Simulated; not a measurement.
# Al2O3 (R-3c):B_Al, thermodynamic levels from a 80-atom cell

Wanted: the transition levels of a substitutional impurity in Al2O3 (R-3c), from a cell of 80 host atoms with 1 Al taken out and 1 B put in.

Calculated with an electronic-structure code; place-levels on PBEsol runs: charge-transition levels and formation energies with image-charge correction and potential alignment at the atomic sites; PAW set soft_1.

**What experiment says.**

For Al2O3, alpha (corundum) (high-purity reference sample), “Multi-petahertz electron interference in Cr:Al2O3 solid-state material” (2018, pmc:5906618) quotes earlier work: band gap (optical band gap of host from absorption) 8.7 eV [literature value quoted for a high-purity sample; optical absorption edge, temperature …].

This is a report of a sequence of runs, with most program output left out.

### 1. Starting point

The cell holds 80 atoms: 31 Al, 1 B and 48 O. Cell: a = 10.278 Å, b = 10.278 Å, c = 10.278 Å, α = 55.3°, β = 55.3°, γ = 55.3°. It derives from Al2O3 (space group R-3c). Nearest the centre at fractional (0.426, 0.426, 0.426): B2 at 0.00 Å, O49 at 1.86 Å, O20 at 1.86 Å, O26 at 1.86 Å, O47 at 1.97 Å, O25 at 1.97 Å, O18 at 1.97 Å, Al1 at 2.66 Å.

Screening for the image-charge correction: ε∞ = (3.29, 3.29, 3.26), ε0 = (9.66, 9.66, 11.75), from a response run on this crystal (DFPT, PBEsol) at that run's own cell.

The cell's shortest repeat is 9.5 Å.

### 2. The runs of each charge state

Levels follow from differences of total energies between charge states, each relaxed by itself.

Each atom starts 0.05 Å or so off its site in a random direction: a symmetric start keeps its symmetry, and would miss off-centre moves and Jahn–Teller distortions. Forces are taken at one point at (¼, ¼, ¼). The cell holds 1 electron more than the neutral one, with a uniform background that keeps it neutral on the whole. The electron count is odd, so at least one spin is unpaired; this run locks the moment at 1 μB.

The sampling was tested on the host first: at the k-points planned (1x1x1 shifted 0.25 0.25 0.25) its energy lies 0.004 eV an atom from the dense-mesh value, under the bound of 0.02 eV set for this test; that bounds the host's error, not the defect's.

One of the inputs; charge, spin and start change from state to state.

Contents of qm1_M1.relax/input.yaml:

```yaml
crystal:
  lattice:
    - [2.38665266, 1.37793456, 4.33762254]
    - [-2.38665266, 1.37793456, 4.33762254]
    - [0.0, -2.75586912, 4.33762254]
  atoms:
    - { symbol: Al, position: [0.6479532, 0.6479532, 0.6479532] }
    - { symbol: Al, position: [0.8520468, 0.8520468, 0.8520468] }
    - { symbol: Al, position: [0.1479532, 0.1479532, 0.1479532] }
    - { symbol: Al, position: [0.3520468, 0.3520468, 0.3520468] }
    - { symbol: O, position: [0.44416831, 0.05583169, 0.75] }
    - { symbol: O, position: [0.94416831, 0.25, 0.55583169] }
    - { symbol: O, position: [0.05583169, 0.75, 0.44416831] }
    - { symbol: O, position: [0.75, 0.44416831, 0.05583169] }
    - { symbol: O, position: [0.25, 0.55583169, 0.94416831] }
    - { symbol: O, position: [0.55583169, 0.94416831, 0.25] }
  supercell: [2, 2, 2]
  defects: [{ substitution: { at: 1, symbol: B } }]
total_charge: -1
basis:
  ecutwfc: 420
  xc_grid: 2
hamiltonian:
  xc: pbesol
  pseudopotentials: { kind: paw, paw: { folder: soft_1 }, xc_functional: pbe }
kpoints:
  mp_grid: { grid: [1, 1, 1], shift: [0.25, 0.25, 0.25] }
magnetization:
  spin_polarized: true
  initial_magnetization: 1
  spin_locking: { lock_magnetization: hard }
scf:
  occupations: { method: fixed }
  max_iter: 60
output:
  forces: true
  charged_corrections: { epsilon: [3.29, 3.29, 3.26], static_epsilon: [9.66, 9.66, 11.75] }
relax:
  f_tol: 0.02
  max_steps: 80
  random_displacement: { amplitude: 0.05, seed: 3156 }
checkpoint:
  write: "../qm1_M1.relax.run"
  compress: false
  write_wavefunctions: true
  write_every: 100000
```

The run is started by

```
$ dft run input.yaml --threads 4 --pin off --max-ram 7536MiB --backend cpu --events-out ev --progress --plain --runs-dir out
```

The relaxed structure is kept and the sampling changed to a 2×2×2 shifted mesh.

The run of this state that the levels use, under PBEsol:

Contents of qm1_M1.point/input.yaml:

```yaml
crystal:
  checkpoint: "../qm1_M1.relax.run"
  host: checkpoint
total_charge: -1
basis:
  ecutwfc: 420
  xc_grid: 2
hamiltonian:
  xc: pbesol
  pseudopotentials: { kind: paw, paw: { folder: soft_1 }, xc_functional: pbe }
kpoints:
  mp_grid: { grid: [2, 2, 2], shift: [0.5, 0.5, 0.5] }
magnetization:
  spin_polarized: true
  initial_magnetization: 1
  spin_locking: { lock_magnetization: hard }
scf:
  occupations: { method: fermi_dirac, width: 0.01 }
  max_iter: 60
output:
  forces: true
  eigenvalues: true
  charged_corrections:
    epsilon: [3.29, 3.29, 3.26]
    static_epsilon: [9.66, 9.66, 11.75]
    defect_position: [0.426023, 0.426023, 0.426023]
  eigenstates: { localisation: true }
  populations: true
  efg: {}
  band_densities: [{ bands: [v1, v1] }, { bands: [c1, c1] }]
  write_density: true
  write_potential: true
  volumetric_format: npy
  elf: true
checkpoint:
  read: "../qm1_M1.relax.run"
  write: "../qm1_M1.point.run"
  compress: false
  write_wavefunctions: false
  write_every: 100000
```

Relaxations under PBEsol at one point at (¼, ¼, ¼); times on 4 threads of Arm Neoverse V1, shared host:

```tsv
charge	moment (μB)	occupations	outcome	steps	largest displacement against the far atoms (Å)	time
−1	1	fixed	converged	10	0.58	2.8 min
0	0	fixed	converged	9	0.81	69 s
+1	1	fixed	converged	10	0.82	4.3 min
```

Single points under PBEsol at a 2×2×2 shifted mesh; times on 4 threads of Arm Neoverse V1, shared host:

```tsv
charge	moment (μB)	occupations	outcome	time
−1	1	fermi-dirac	converged	2.8 min
0	0	fermi-dirac	converged	68 s
+1	1	fermi-dirac	converged	2.7 min
```

Distances (Å) from B2 to the nearest atoms after relaxation with PBEsol:

```tsv
charge	moment (μB)	1.	2.	3.	4.	5.	6.
−1	1	O 1.52	O 1.52	O 1.52	O 2.60	O 2.60	O 2.60
0	0	O 1.42	O 1.42	O 1.42	O 2.73	O 2.73	O 2.73
+1	1	O 1.41	O 1.41	O 1.41	O 2.76	O 2.76	O 2.76
```

### 3. place-levels, PBEsol

A charged cell interacts with its images and the background, and its potential has another zero than the host's. place-levels removes the first by a point-charge model, screened by the static dielectric constant since the ions have relaxed around the charge, and the second by comparing potentials at atoms far from the defect.

The host is a run of the defect-free crystal in the same cutoffs, grids and k-points, so that basis and sampling errors cancel in part in the differences. The host is run in a cell of 10 atoms on a matching mesh. Its band edges are searched through the zone by a band path, so the gap is smaller than, or equal to, that on the mesh. Chemical potentials are energies per atom of Al (fcc) and B (alpha-rhombohedral (B12)), run with the same functional and cutoff.

Contents of levels.point.yaml:

```yaml
host:
  run: host.point.run
states: [qm1_M1.point.run, q0.point.run, qp1_M1.point.run]
geometry_from:
  qm1_M1.point.run: qm1_M1.relax.run
  q0.point.run: q0.relax.run
  qp1_M1.point.run: qp1_M1.relax.run
  host.point.run: host.relax.run
chemical_potentials:
  Al:
    energy: -524.554572
    dataset: <sha256 of the dataset>
  B:
    energy: -152.669504
    dataset: <sha256 of the dataset>
epsilon: [3.29, 3.29, 3.26]
static_epsilon: [9.66, 9.66, 11.75]
vertical:
  - { from: qm1_M1.point.run, to: qm1_M1.point_neutral.run }
  - { from: qp1_M1.point.run, to: qp1_M1.point_neutral.run }
```

The run is started by

```
$ dft place-levels levels.point.yaml -- --threads 4 --pin off --max-ram 7536MiB
```

Elapsed: 0.37 s, on 4 threads of Arm Neoverse V1, shared host.

Levels between the charges placed, in eV above the valence top:

```tsv
	gap (eV)	(+1/0)	(0/−1)
PBEsol	6.04	0.25	6.21
```

Corrections by state:

```tsv
charge	moment (μB)	image terms and alignment (eV)	band filling (eV)	ε used	over the lowest of its charge, as the program ranks them, band filling apart (eV)
+1	1.0	0.064	-	principal values (9.66, 9.66, 11.75)	0.000
0	0.0	0.000	-	-	0.000
−1	1.0	0.364	-0.003	principal values (9.66, 9.66, 11.75)	0.000
```

The charged structures listed were also run neutral, and place-levels reads from each pair, by the potential or the spins, how wide the charge is by which they differ; that can be the carrier of either run.

```tsv
charge	rms radius (Å)	spread where it is widest against the cell (Å)	wide from (Å)	reading
+1	2.8	1.61	1.36	wide
−1	1.5	0.84	1.36	narrow
```

The neutral runs of these pairs need not share the spin of the lowest neutral state, and very wide values only mean spread over the cell.

From the program's caveats on the states, each cut to its opening words:

- charge +1 (1 μB): it parts from the run at its places by a charge that spreads by about 1.6 Å along one vector (1.4 Å or more is wide), by its potential at epsilon [3.29, 3.29, [...]
- charge +1 (1 μB): the far atoms show a dipole or second moment of the defect's charge, for which the correction takes or leaves out 0.168 eV: further moments aren't read, and [...]
- charge +1 (1 μB), −1 (1 μB): its displacements don't fall off away from the defect: farther atoms stand 0.02 Å off the host's places
- charge 0: the far atoms show a dipole or second moment of the defect's charge, for which the correction takes or leaves out 0.224 eV: further moments aren't read, and [...]
- charge 0: its displacements don't fall off away from the defect: farther atoms stand 0.019 Å off the host's places
- charge −1 (1 μB): a band-filling correction moves a carrier to the host's band edge, which changes its energy by -0.003 eV
- charge −1 (1 μB): the far atoms show a dipole or second moment of the defect's charge, for which the correction takes or leaves out 0.085 eV: further moments aren't read, and [...]

The host's formation energy from the elements is -3.093 eV per atom; it sets how far the chemical potentials can move.

Limit set by the element alone; other compounds of these elements are not counted. Chemical potentials from the elements' reference states: Al 0.00 eV, O -5.15 eV, B 0.00 eV. Formation energies (Al-rich), with the Fermi level at the valence top and at the conduction bottom (gap 6.04 eV):

```tsv
charge	at valence top (eV)	at conduction bottom (eV)	correction included (eV)
+1	3.10	9.14	0.06
0	3.35	3.35	0.00
−1	9.56	3.52	0.36
```

| Fermi level (eV) | lowest formation energy (eV) |
| --- | --- |
| 0.00 | 3.10 |
| 0.55 | 3.35 |
| 1.10 | 3.35 |
| 1.65 | 3.35 |
| 2.19 | 3.35 |
| 2.74 | 3.35 |
| 3.30 | 3.35 |
| 3.84 | 3.35 |
| 4.39 | 3.35 |
| 4.94 | 3.35 |
| 5.49 | 3.35 |
| 6.04 | 3.35 |

Limit set by the element alone; other compounds of these elements are not counted. Chemical potentials from the elements' reference states: O 0.00 eV, Al -7.73 eV, B 0.00 eV. Formation energies (O-rich), with the Fermi level at the valence top and at the conduction bottom (gap 6.04 eV):

```tsv
charge	at valence top (eV)	at conduction bottom (eV)	correction included (eV)
+1	-4.63	1.41	0.06
0	-4.38	-4.38	0.00
−1	1.82	-4.21	0.36
```

(Fermi level (eV), lowest formation energy (eV)): (0.00, -4.63), (0.55, -4.38), (1.10, -4.38), (1.65, -4.38), (2.19, -4.38), (2.74, -4.38), (3.30, -4.38), (3.84, -4.38), (4.39, -4.38), (4.94, -4.38), (5.49, -4.38), (6.04, -4.38)

### 4. Effect of the sampling

The relaxations' own energies give the levels at their sampling, for comparison.

Contents of levels.relax_mesh.yaml:

```yaml
host:
  run: host.relax.run
states: [qm1_M1.relax.run, q0.relax.run, qp1_M1.relax.run]
chemical_potentials:
  Al:
    energy: -524.554572
    dataset: <sha256 of the dataset>
  B:
    energy: -152.669504
    dataset: <sha256 of the dataset>
```

The run is started by

```
$ dft place-levels levels.relax_mesh.yaml -- --threads 4 --pin off --max-ram 7536MiB
```

Elapsed: 0.12 s, on 4 threads.

Levels between neighbouring charges, in eV above the valence top:

```tsv
	gap (eV)	(+1/0)	(0/−1)
one point at (¼, ¼, ¼)	6.04	0.26	6.15
a 2×2×2 shifted mesh	6.04	0.25	6.21
```

Going from one point at (¼, ¼, ¼) to a 2×2×2 shifted mesh moves the levels that carry no band-filling term by up to 0.01 eV and formation energies against the elements by up to 0.07 eV; band-filling terms, which differ between samplings, are in these energies.

### 5. Summary of results

```yaml
gap_of_the_host: 6.04 eV (PBEsol)
level_plus_1_over_0: 0.25 eV above the valence top
level_0_minus_1: 6.21 eV above the valence top, past the conduction bottom (6.21 eV above the valence top without the band-filling term)
lowest_of_the_charges_placed_just_above_the_valence_top_0p02_ev: +1
lowest_of_the_charges_placed_just_below_the_conduction_bottom_0p02_ev: 0
lowest_formation_energy_at_mid_gap_of_the_charges_run_al_rich: 3.35 eV
lowest_formation_energy_at_mid_gap_of_the_charges_run_o_rich: -4.38 eV
```

In words: Of the charges placed (−1, 0 and +1), the lowest changes at 0.25 eV (+1/0) above the valence top, in a gap of 6.04 eV. Charges above +1 were not placed, so these runs say nothing of levels that involve them. States placed: +1 at 1 μB; 0 at 0 μB; −1 at 1 μB. Other spin states or structures, where not listed, weren't placed. At charge 0 and +1 the atom put in ends up to 0.8 Å from its starting place, so the name tells the start alone and the levels can join different sites. B is taken at its element; compounds, which aren't counted here, bound the chemical potentials and would shift these formation energies. The lowest formation energy (O-rich) is negative across the gap, so the defect would form by itself: these chemical potentials lie beyond what competing compounds allow, or the host is unstable against it. Going from one point at (¼, ¼, ¼) to a 2×2×2 shifted mesh moves the levels that carry no band-filling term by up to 0.01 eV and formation energies against the elements by up to 0.07 eV; band-filling terms, which differ between samplings, are in these energies. Keep in mind: PBEsol makes the gap too small and tends to spread out bound carriers; where a gas molecule sets a chemical potential or the host's formation energy, its binding is uncorrected; force components of up to 0.15 eV/Å remain in a run at the final settings.

Calculation against experiment:

| quantity | measured | PBEsol |
| --- | --- | --- |
| band gap (least gap of the host; the measured gap is an optical one, which needn't be the least gap) (eV) | 8.7 | 6.04 (-2.66 eV) |

Measured values from pmc:5906618 (2018).

How well it matches: The band gap is off by -2.66 eV: a clear miss. Local and semilocal functionals usually give gaps below the measured ones. An optical gap can lie under the band gap by the exciton's binding. Zero-point and thermal motion shift the measured gap.

[Logs are printed without paths, hosts, clocks, repeated set-up lines and the standing remarks that a program may print on its own settings, such as how far it seeks lower states.]

[Hosts, paths, dates, database ids (printed as entryN), source tags and the programs' standing remarks are cut or masked in the printed files.]

[Where a table of states has a column of steps, it counts the stored structures, which are thinned; the runs took as many ionic steps or more.]

[A defect's name tells the site on which it was built; relaxed atoms can leave that site.]

[For some hosts the program warned that the k-mesh of the response run may be too coarse for force constants and the static dielectric constant; such warnings are not shown here.]
